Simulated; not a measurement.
# SrO (Fm-3m):Ga_Sr, thermodynamic levels from a 54-atom cell

Aim: at which Fermi levels does Ga_Sr in SrO (Fm-3m) change its charge? The model is a cell of 54 host atoms with 1 Sr taken out and 1 Ga put in.

Method: place-levels on r2SCAN runs: charge-transition levels and formation energies with image-charge correction and potential alignment at the atomic sites; PAW set soft_1.

### Step 1. Starting point

The cell holds 54 atoms: 26 Sr, 27 O and 1 Ga. Its edges and angles: a = 10.947 Å, b = 10.947 Å, c = 10.947 Å, α = 60.0°, β = 60.0°, γ = 60.0°. It derives from SrO (space group Fm-3m). Nearest the centre at fractional (0.500, 0.500, 0.500): Ga27 at 0.00 Å, O30 at 2.58 Å, O36 at 2.58 Å, O52 at 2.58 Å, O48 at 2.58 Å, O46 at 2.58 Å, O34 at 2.58 Å, Sr11 at 3.65 Å.

Screening for the image-charge correction: ε∞ = 3.86, ε0 = 21.43, computed on the host (DFPT, PBEsol, on the r2SCAN cell), and a cell off the functional's own equilibrium shifts the ionic part.

The cell's shortest repeat is 10.9 Å.

### Step 2. The runs of each charge state

A transition level is the Fermi level at which two charge states cost the same, so each charge needs its own total energy, at its own relaxed structure.

Each atom starts 0.05 Å or so off its site in a random direction: a symmetric start keeps its symmetry, and would miss off-centre moves and Jahn–Teller distortions. Forces are taken at one point at (¼, ¼, ¼). The cell holds 1 electron more than the neutral one, with a uniform background that keeps it neutral on the whole.

The sampling was tested on the host first: at the k-points planned (1x1x1 shifted 0.25 0.25 0.25) its energy lies 0.003 eV an atom from the dense-mesh value, under the bound of 0.02 eV set for this test; that bounds the host's error, not the defect's.

One state's input; the others differ in charge, spin, start and seed, and in occupations where the table says so.

qm1.relax/input.yaml reads:

```yaml
crystal:
  lattice:
    - [0.0, 7.74040792, 7.74040792]
    - [7.74040792, 0.0, 7.74040792]
    - [7.74040792, 7.74040792, 0.0]
  atoms:
    - { symbol: Sr, position: [0.16666667, 0.16666667, 0.16666667] }
    - { symbol: O, position: [0.0, 0.0, 0.0] }
[... 6 atom lines left out ...]
    - { symbol: Sr, position: [0.16666667, 0.5, 0.5] }
[... 1 atom line left out ...]
    - { symbol: Sr, position: [0.16666667, 0.5, 0.83333333] }
[... 3 atom lines left out ...]
    - { symbol: Sr, position: [0.16666667, 0.83333333, 0.5] }
[... 2 atom lines left out ...]
    - { symbol: O, position: [0.0, 0.66666667, 0.66666667] }
[... 2 atom lines left out ...]
    - { symbol: Sr, position: [0.5, 0.16666667, 0.5] }
[... 1 atom line left out ...]
    - { symbol: Sr, position: [0.5, 0.16666667, 0.83333333] }
[... 1 atom line left out ...]
    - { symbol: Sr, position: [0.5, 0.5, 0.16666667] }
[... 1 atom line left out ...]
    - { symbol: Ga, position: [0.5, 0.5, 0.5] }
[... 1 atom line left out ...]
    - { symbol: Sr, position: [0.5, 0.5, 0.83333333] }
    - { symbol: O, position: [0.33333333, 0.33333333, 0.66666667] }
    - { symbol: Sr, position: [0.5, 0.83333333, 0.16666667] }
[... 1 atom line left out ...]
    - { symbol: Sr, position: [0.5, 0.83333333, 0.5] }
    - { symbol: O, position: [0.33333333, 0.66666667, 0.33333333] }
[... 1 atom line left out ...]
    - { symbol: O, position: [0.33333333, 0.66666667, 0.66666667] }
[... 2 atom lines left out ...]
    - { symbol: Sr, position: [0.83333333, 0.16666667, 0.5] }
[... 3 atom lines left out ...]
    - { symbol: Sr, position: [0.83333333, 0.5, 0.16666667] }
[... 1 atom line left out ...]
    - { symbol: Sr, position: [0.83333333, 0.5, 0.5] }
    - { symbol: O, position: [0.66666667, 0.33333333, 0.33333333] }
[... 1 atom line left out ...]
    - { symbol: O, position: [0.66666667, 0.33333333, 0.66666667] }
[... 3 atom lines left out ...]
    - { symbol: O, position: [0.66666667, 0.66666667, 0.33333333] }
[... 1 atom line left out ...]
    - { symbol: O, position: [0.66666667, 0.66666667, 0.66666667] }
  host:
    repeats: [3, 3, 3]
    atoms:
      - { symbol: Sr, position: [0.5, 0.5, 0.5] }
      - { symbol: O, position: [0.0, 0.0, 0.0] }
total_charge: -1
basis:
  ecutwfc: 500
  xc_grid: 2
hamiltonian:
  xc: r2scan
  pseudopotentials: { kind: paw, paw: { folder: soft_1 } }
kpoints:
  mp_grid: { grid: [1, 1, 1], shift: [0.25, 0.25, 0.25] }
scf:
  occupations: { method: fixed }
  max_iter: 80
output:
  forces: true
  charged_corrections:
    epsilon: 3.86
    static_epsilon: 21.43
    defect_position: [0.5, 0.5, 0.5]
relax:
  f_tol: 0.02
  max_steps: 80
  random_displacement: { amplitude: 0.05, seed: 9964 }
checkpoint:
  write: "../qm1.relax.run"
  compress: false
  write_wavefunctions: true
  write_every: 100000
```

The run is started by

```
dft run input.yaml --threads 4 --pin off --max-ram 15073MiB --backend cpu --events-out ev --progress --plain --runs-dir out
```

Defect states can disperse in a cell of this size, so the energy is taken again at a 2×2×2 shifted mesh, on the relaxed structure.

The run of this state that the levels use, under r2SCAN:

qm1.point/input.yaml reads:

```yaml
crystal:
  checkpoint: "../qm1.relax.run"
  host: checkpoint
total_charge: -1
basis:
  ecutwfc: 500
  xc_grid: 2
hamiltonian:
  xc: r2scan
  pseudopotentials: { kind: paw, paw: { folder: soft_1 } }
kpoints:
  mp_grid: { grid: [2, 2, 2], shift: [0.5, 0.5, 0.5] }
scf:
  occupations: { method: fermi_dirac, width: 0.01 }
  max_iter: 80
output:
  forces: true
  eigenvalues: true
  charged_corrections:
    epsilon: 3.86
    static_epsilon: 21.43
    defect_position: [0.5, 0.5, 0.5]
  eigenstates: { localisation: true }
  populations: true
  band_densities: [{ bands: [v1, v1] }, { bands: [c1, c1] }]
  write_density: true
  write_potential: true
  volumetric_format: npy
checkpoint:
  read: "../qm1.relax.run"
  write: "../qm1.point.run"
  compress: false
  write_wavefunctions: false
  write_every: 100000
```

Relaxations under r2SCAN at one point at (¼, ¼, ¼); times on 4 threads of Arm Neoverse V1, shared host:

| charge | moment (μB) | occupations | outcome | steps | largest displacement against the far atoms (Å) | time |
| --- | --- | --- | --- | --- | --- | --- |
| −1 | 0 | fixed | converged | 15 | 0.36 | 5 min |
| 0 | 1 | fixed | converged | 10 | 0.62 | 8.4 min |
| +1 | 0 | fixed | converged | 9 | 0.75 | 3.3 min |

Single points under r2SCAN at a 2×2×2 shifted mesh; times on 4 threads of Arm Neoverse V1, shared host:

| charge | moment (μB) | occupations | outcome | time |
| --- | --- | --- | --- | --- |
| −1 | 0 | fermi-dirac | converged | 2.5 min |
| 0 | 1 | fermi-dirac | converged | 5.7 min |
| +1 | 0 | fermi-dirac | converged | 2.6 min |

Distances (Å) from Ga27 to the nearest atoms after relaxation with r2SCAN:

| charge | moment (μB) | 1. | 2. | 3. | 4. | 5. | 6. |
| --- | --- | --- | --- | --- | --- | --- | --- |
| −1 | 0 | O 2.30 | O 2.31 | O 2.76 | O 2.81 | O 3.09 | O 3.10 |
| 0 | 1 | O 2.00 | O 2.00 | O 2.00 | O 3.22 | O 3.22 | O 3.22 |
| +1 | 0 | O 1.92 | O 1.92 | O 1.96 | O 1.96 | Sr 3.18 | O 3.29 |

### Step 3. Placing the levels, r2SCAN

A charged cell interacts with its images and the background, and its potential has another zero than the host's. place-levels removes the first by a point-charge model, screened by the static dielectric constant since the ions have relaxed around the charge, and the second by comparing potentials at atoms far from the defect.

The host is a run of the defect-free crystal in the same cutoffs, grids and k-points, so that basis and sampling errors cancel in part in the differences. Its band edges come from a run of the primitive cell that searches the zone for them. Chemical potentials are energies per atom of Sr (fcc) and Ga (alpha-Ga (Cmce)), run with the same functional and cutoff.

levels.point.yaml reads:

```yaml
host:
  run: host.point.run
  levels_from: { run: edges.point.run }
states: [qm1.point.run, q0_M1.point.run, qp1.point.run]
geometry_from:
  qm1.point.run: qm1.relax.run
  q0_M1.point.run: q0_M1.relax.run
  qp1.point.run: qp1.relax.run
chemical_potentials:
  Sr:
    energy: -3555.131429
    dataset: "<sha256 of the dataset>"
  Ga:
    energy: -3790.270342
    dataset: <sha256 of the dataset>
epsilon: 3.86
static_epsilon: 21.43
vertical:
  - { from: qm1.point.run, to: qm1.point_neutral.run }
  - { from: qp1.point.run, to: qp1.point_neutral.run }
```

The run is started by

```
dft place-levels levels.point.yaml -- --threads 4 --pin off --max-ram 15073MiB
```

Numbers of over 12 decimals in the logs are rounded to 6 here.

The log of the run:

```text
[... repeated set-up lines and file paths are left out, and long positions are rounded to six places ...]
(+1/0) 2.720 eV above the valence edge, 1.079 eV under the conduction edge; not on the lower envelope
(0/-1) 2.500 eV above the valence edge, 1.298 eV under the conduction edge; not on the lower envelope
(+1/-1) 2.610 eV above the valence edge, 1.189 eV under the conduction edge: charges between them are lowest nowhere
formation energy of charge +1: +1.563 eV with the Fermi level at the valence edge
formation energy of charge 0: +4.283 eV with the Fermi level at the valence edge
formation energy of charge -1: +6.783 eV with the Fermi level at the valence edge
vertical -1 to 0: no energy, since no alignment is typed
  the change from vertical[0].from (qm1.point.run) to vertical[0].to (qm1.point_neutral.run): by its potential at epsilon 3.86 it stands at 0.519 0.501 0.479, with an rms radius of about 2.6 Å (1.5 1.5 1.5 Å across the planes of the cell's vectors); [...]
vertical +1 to 0: no energy, since no alignment is typed
  the change from vertical[1].from (qp1.point.run) to vertical[1].to (qp1.point_neutral.run): by its potential at epsilon 3.86 it is spread over the cell along a vector, with an rms radius of about 6.6 Å (3.6 3.6 4.3 Å across the planes of the cell's [...]
  edges by r2scan of host.levels_from (edges.point.run), its mesh sampled to repeats of 32.84 Å (the valence edge +0.086 eV and the conduction edge -0.223 eV from those of the host's own run), gap 3.799 eV; the host is sampled to repeats of 21.89 Å
  the defect's cells are sampled to repeats of 21.89 Å, like sampling
  charge +1: -111672.0393 eV with its correction of -0.025 eV, at epsilon 21.43, aligned at sites: -0.1243 eV, mean over 21 atomic sites at or beyond 5.47 Å from the defect at [0.5000, 0.5000, 0.5000], with -0.000000 for the charge's moments and without [...]
  charge 0: +0.000 eV for its dipole among its images, +0.099 omitted
  charge -1: -111651.7871 eV with its correction of +0.244 eV, at epsilon 21.43, aligned at sites: -0.1446 eV, mean over 21 atomic sites at or beyond 5.47 Å from the defect at [0.5000, 0.5000, 0.5000], with -0.000000 for the charge's moments and without [...]
  of states[2] (qp1.point.run): it parts from the run at its places by a charge that spreads by about 4.3 Å along one vector (1.5 Å or more is wide), by its potential at epsilon 3.86, taken for that of held ions (one typed too small widens it), where the cell [...]
  of states[1] (q0_M1.point.run): its alignment with the host at atomic sites is doubtful: the cell is too small to show whether the defect's potential has decayed: take a larger one; [...]
  of states[0] (qm1.point.run): its alignment with the host at atomic sites is doubtful: the cell is too small to show whether the defect's potential has decayed: take a larger one; [...]
  of vertical[0].to (qm1.point_neutral.run): stability_check_not_made
  of vertical[1].from (qp1.point.run): it parts from the run at its places by a charge that spreads by about 4.3 Å along one vector (1.5 Å or more is wide), by its potential at epsilon 3.86, taken for that of held ions (one typed too small widens it), where [...]
  of vertical[1].to (qp1.point_neutral.run): its moments are held at its close (magnetization.spin_locking), by a field of 0.037 eV a Bohr magneton, and its energy and levels are of the state that this holds: a run that lets them go can end lower; [...]
```

The job ended after 0.4 s (4 threads of Arm Neoverse V1, shared host).

Levels between the charges placed, in eV above the valence top:

|  | gap (eV) | (+1/0) | (0/−1) |
| --- | --- | --- | --- |
| r2SCAN | 3.80 | 2.72 | 2.50 |

Corrections by state:

| charge | moment (μB) | image terms and alignment (eV) | band filling (eV) | ε used | over the lowest of its charge, as the program ranks them, band filling apart (eV) |
| --- | --- | --- | --- | --- | --- |
| +1 | 0.0 | -0.025 | - | 21.43 | 0.000 |
| 0 | 1.0 | 0.000 | - | - | 0.000 |
| −1 | 0.0 | 0.244 | - | 21.43 | 0.000 |

The charged structures listed were also run neutral, and place-levels reads from each pair, by the potential or the spins, how wide the charge is by which they differ; that can be the carrier of either run.

| charge | rms radius (Å) | spread where it is widest against the cell (Å) | wide from (Å) | reading |
| --- | --- | --- | --- | --- |
| +1 | 6.6 | 4.32 | 1.55 | wide |
| −1 | 2.6 | 1.54 | 1.55 | narrow |

The neutral runs of these pairs need not share the spin of the lowest neutral state, and very wide values only mean spread over the cell.

From the program's caveats on the states, each cut to its opening words:

- charge +1: it parts from the run at its places by a charge that spreads by about 4.3 Å along one vector (1.5 Å or more is wide), by its potential at epsilon 3.86, taken [...]
- charge +1, 0 (1 μB), −1: its alignment with the host at atomic sites is doubtful: the cell is too small to show whether the defect's potential has decayed: take a larger one
- charge +1: the far atoms show a dipole or second moment of the defect's charge, for which the correction takes or leaves out 0.066 eV: further moments aren't read, and [...]
- charge 0 (1 μB): the far atoms show a dipole or second moment of the defect's charge, for which the correction takes or leaves out 0.099 eV: further moments aren't read, and [...]
- charge 0 (1 μB): flagged: stability check not made
- charge −1: the far atoms show a dipole or second moment of the defect's charge, for which the correction takes or leaves out 0.054 eV: further moments aren't read, and [...]

The host's formation energy from the elements is -2.976 eV per atom; it sets how far the chemical potentials can move.

Limit set by the element alone; other compounds of these elements are not counted. Chemical potentials from the elements' reference states: O 0.00 eV, Sr -5.95 eV, Ga 0.00 eV. Formation energies (O-rich), with the Fermi level at the valence top and at the conduction bottom (gap 3.80 eV):

| charge | at valence top (eV) | at conduction bottom (eV) | correction included (eV) |
| --- | --- | --- | --- |
| +1 | -4.39 | -0.59 | -0.02 |
| 0 | -1.67 | -1.67 | 0.00 |
| −1 | 0.83 | -2.97 | 0.24 |

```csv
Fermi level (eV),lowest formation energy (eV)
0.00,-4.39
0.35,-4.04
0.69,-3.70
1.04,-3.35
1.38,-3.01
1.73,-2.66
2.07,-2.32
2.42,-1.97
2.76,-1.93
3.11,-2.28
3.45,-2.62
3.80,-2.97
```

Limit set by the element alone; other compounds of these elements are not counted. Chemical potentials from the elements' reference states: Sr 0.00 eV, O -5.95 eV, Ga 0.00 eV. Formation energy by charge state (Sr-rich; gap 3.80 eV):

| charge | at valence top (eV) | at conduction bottom (eV) | correction included (eV) |
| --- | --- | --- | --- |
| +1 | 1.56 | 5.36 | -0.02 |
| 0 | 4.28 | 4.28 | 0.00 |
| −1 | 6.78 | 2.98 | 0.24 |

Fermi level (eV), lowest formation energy (eV) and a bar from the least value:
```
     0.00       1.56 
     0.35       1.91 ####
     0.69       2.25 ########
     1.04       2.60 #############
     1.38       2.94 #################
     1.73       3.29 #####################
     2.07       3.64 #########################
     2.42       3.98 ##############################
     2.76       4.02 ##############################
     3.11       3.67 ##########################
     3.45       3.33 ######################
     3.80       2.98 #################
```

### Step 4. Effect of the sampling

The relaxations' own energies give the levels at their sampling, for comparison.

levels.relax_mesh.yaml reads:

```yaml
host:
  run: host.relax.run
  levels_from: { run: edges.relax.run }
states: [qm1.relax.run, q0_M1.relax.run, qp1.relax.run]
chemical_potentials:
  Sr:
    energy: -3555.131429
    dataset: "<sha256 of the dataset>"
  Ga:
    energy: -3790.270342
    dataset: <sha256 of the dataset>
```

The run is started by

```
dft place-levels levels.relax_mesh.yaml -- --threads 4 --pin off --max-ram 15073MiB
```

The log of the run:

```text
[...]
formation energy of charge +1: +1.540 eV with the Fermi level at the valence edge
formation energy of charge 0: +4.250 eV with the Fermi level at the valence edge
formation energy of charge -1: +6.743 eV with the Fermi level at the valence edge
  edges by r2scan of host.levels_from (edges.relax.run), its mesh sampled to repeats of 32.84 Å (the valence edge +0.075 eV and the conduction edge -0.477 eV from those of the host's own run), gap 3.799 eV; the host is sampled to repeats of 10.95 Å
[... the lines on each state left out ...]
```

Run time: 0.15 s. Hardware: 4 threads.

Levels between neighbouring charges, in eV above the valence top:

|  | gap (eV) | (+1/0) | (0/−1) |
| --- | --- | --- | --- |
| one point at (¼, ¼, ¼) | 3.80 | 2.71 | 2.49 |
| a 2×2×2 shifted mesh | 3.80 | 2.72 | 2.50 |

Going from one point at (¼, ¼, ¼) to a 2×2×2 shifted mesh moves the levels that carry no band-filling term by up to 0.01 eV and formation energies against the elements by up to 0.04 eV.

### Step 5. Results

```yaml
gap_of_the_host: 3.80 eV (r2SCAN)
level_plus_1_over_0: 2.72 eV above the valence top, not a change between lowest states
level_0_minus_1: 2.50 eV above the valence top, not a change between lowest states
level_plus_1_minus_1: 2.61 eV above the valence top
lowest_of_the_charges_placed_just_above_the_valence_top_0p02_ev: +1
lowest_of_the_charges_placed_just_below_the_conduction_bottom_0p02_ev: −1
lowest_formation_energy_at_mid_gap_of_the_charges_run_o_rich: -2.49 eV
lowest_formation_energy_at_mid_gap_of_the_charges_run_sr_rich: 3.46 eV
```

In words: Of the charges placed (−1, 0 and +1), the lowest changes at 2.61 eV (+1/−1) above the valence top, in a gap of 3.80 eV. (+1/−1) passes over charge 0, which lies 0.11 eV above the two there; a lower structure or spin state of it, if missed, would change that. Charges above +1 and below −1 were not placed, so these runs say nothing of levels that involve them. States placed: +1 at 0 μB; 0 at 1 μB; −1 at 0 μB. Other spin states or structures, where not listed, weren't placed. Ga is taken at its element; compounds, which aren't counted here, bound the chemical potentials and would shift these formation energies. The lowest formation energy (O-rich) is negative across the gap, so the defect would form by itself: these chemical potentials lie beyond what competing compounds allow, or the host is unstable against it. Going from one point at (¼, ¼, ¼) to a 2×2×2 shifted mesh moves the levels that carry no band-filling term by up to 0.01 eV and formation energies against the elements by up to 0.04 eV. The program doubts the alignment of potentials for at least one state, a sign that the cell is small. What this leaves open: r2SCAN makes the gap too small and tends to spread out bound carriers; where a gas molecule sets a chemical potential or the host's formation energy, its binding is uncorrected.

[Logs are printed without paths, hosts, clocks, repeated set-up lines and the standing remarks that a program may print on its own settings, such as how far it seeks lower states.]

[Hosts, paths, dates, database ids (printed as entryN), source tags and the programs' standing remarks are cut or masked in the printed files.]

[Where a table of states has a column of steps, it counts the stored structures, which are thinned; the runs took as many ionic steps or more.]

[A defect's name tells the site on which it was built; relaxed atoms can leave that site.]

[For some hosts the program warned that the k-mesh of the response run may be too coarse for force constants and the static dielectric constant; such warnings are not shown here.]
